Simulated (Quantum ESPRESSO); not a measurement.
Entries from a set of simulations; values are calculated unless marked as measured.

BaAs2Pd2 (P4/mmm): zone-centre phonons. The structure is tetragonal, space group P4/mmm (No. 123). Conventional cell: a = 4.328 Å, b = 4.328 Å, c = 5.396 Å, α = 90.00°, β = 90.00°, γ = 90.00°. Nearest to Ba lie 8 As at 3.34 Å and 8 Pd at 3.46 Å. As has 4 Pd at 2.56 Å and 2 As at 2.66 to 2.74 Å and 4 Ba at 3.34 Å nearest. Nearest to Pd lie 4 As at 2.56 Å and 4 Pd at 3.06 Å and 4 Ba at 3.46 Å. Farther neighbours are not listed. The calculation used DFT LDA, scalar-relativistic, plane waves, GBRV ultrasoft pseudopotentials in Quantum ESPRESSO 7.5, with cutoff 40 Ry, 4×4×4 k-mesh, Marzari-Vanderbilt occupations, smearing width 0.02 Ry, response threshold 1.00e-18, q point (0, 0, 0) in one of its runs. The space group after relaxation is P4/mmm, the volume per atom is 20.2 Å³ and the highest optical zone-centre mode (no LO-TO term) is 207.3 cm⁻¹. The lowest optical zone-centre mode is 73.2 cm⁻¹. The imaginary optical modes at the zone centre (no q mesh in this session) are none. At the LDA level the optical modes of BaAs2Pd2 (P4/mmm) at the zone centre run from 73 to 207 cm⁻¹. Of the 12 optical modes, 8 are infrared active alone, 1 is silent and 3 are Raman active alone; inversion symmetry keeps the two sets apart. These are harmonic frequencies at zero temperature: anharmonic shifts and linewidths and thermal expansion are left out. Spin-orbit coupling is left out, which can matter for the heavy elements here. In a metal the frequencies hang on the k mesh and the smearing, most of all near Kohn anomalies. The structure comes from a database and need not be the phase that is stable at ambient conditions.

```
CELL_PARAMETERS angstrom
4.32810 0.00000 0.00000
0.00000 4.32810 0.00000
0.00000 0.00000 5.39618
ATOMIC_POSITIONS crystal
Ba 0.00000 0.00000 0.00000
As 0.50000 0.50000 0.75383
As 0.50000 0.50000 0.24617
Pd 0.50000 0.00000 0.50000
Pd 0.00000 0.50000 0.50000
```

Measured cost of this study's runs, whether or not they are used above (LDA, BaAs2Pd2, 5 atoms, k-mesh 4×4×4), on shared hosts:

| program | run | cutoff | hardware | runs | wall time |
| --- | --- | --- | --- | --- | --- |
| Quantum ESPRESSO's pw.x | SCF | 40 Ry | 4 MPI ranks of Arm Neoverse V1 | 2 | 19 to 21 s each |
| Quantum ESPRESSO's pw.x | cell relaxation | 48 Ry | 4 MPI ranks of Arm Neoverse V1 | 1 | 5 min |
| Quantum ESPRESSO's ph.x | phonons by linear response | 40 Ry | 4 MPI ranks of Arm Neoverse V1 | 1 | 12 min |
| Quantum ESPRESSO's dynmat.x | zone-centre modes, IR and Raman | 40 Ry | 1 thread of Arm Neoverse V1 | 1 | 0.45 s |
| Quantum ESPRESSO's dynmat.x | zone-centre modes, IR and Raman (altered settings) | 40 Ry | 1 thread of Arm Neoverse V1 | 1 | 0.46 s |

Each time is that of one step. Some steps read the files of earlier runs, which need not all be listed here.

[Host names and launcher messages were left out of these logs when they were recorded.]

[Logs are printed without paths, hosts, clocks, repeated set-up lines and the standing remarks that a program may print on its own settings, such as how far it seeks lower states.]

[Hosts, paths, dates, database ids (printed as entryN), source tags and the programs' standing remarks are cut or masked in the printed files.]
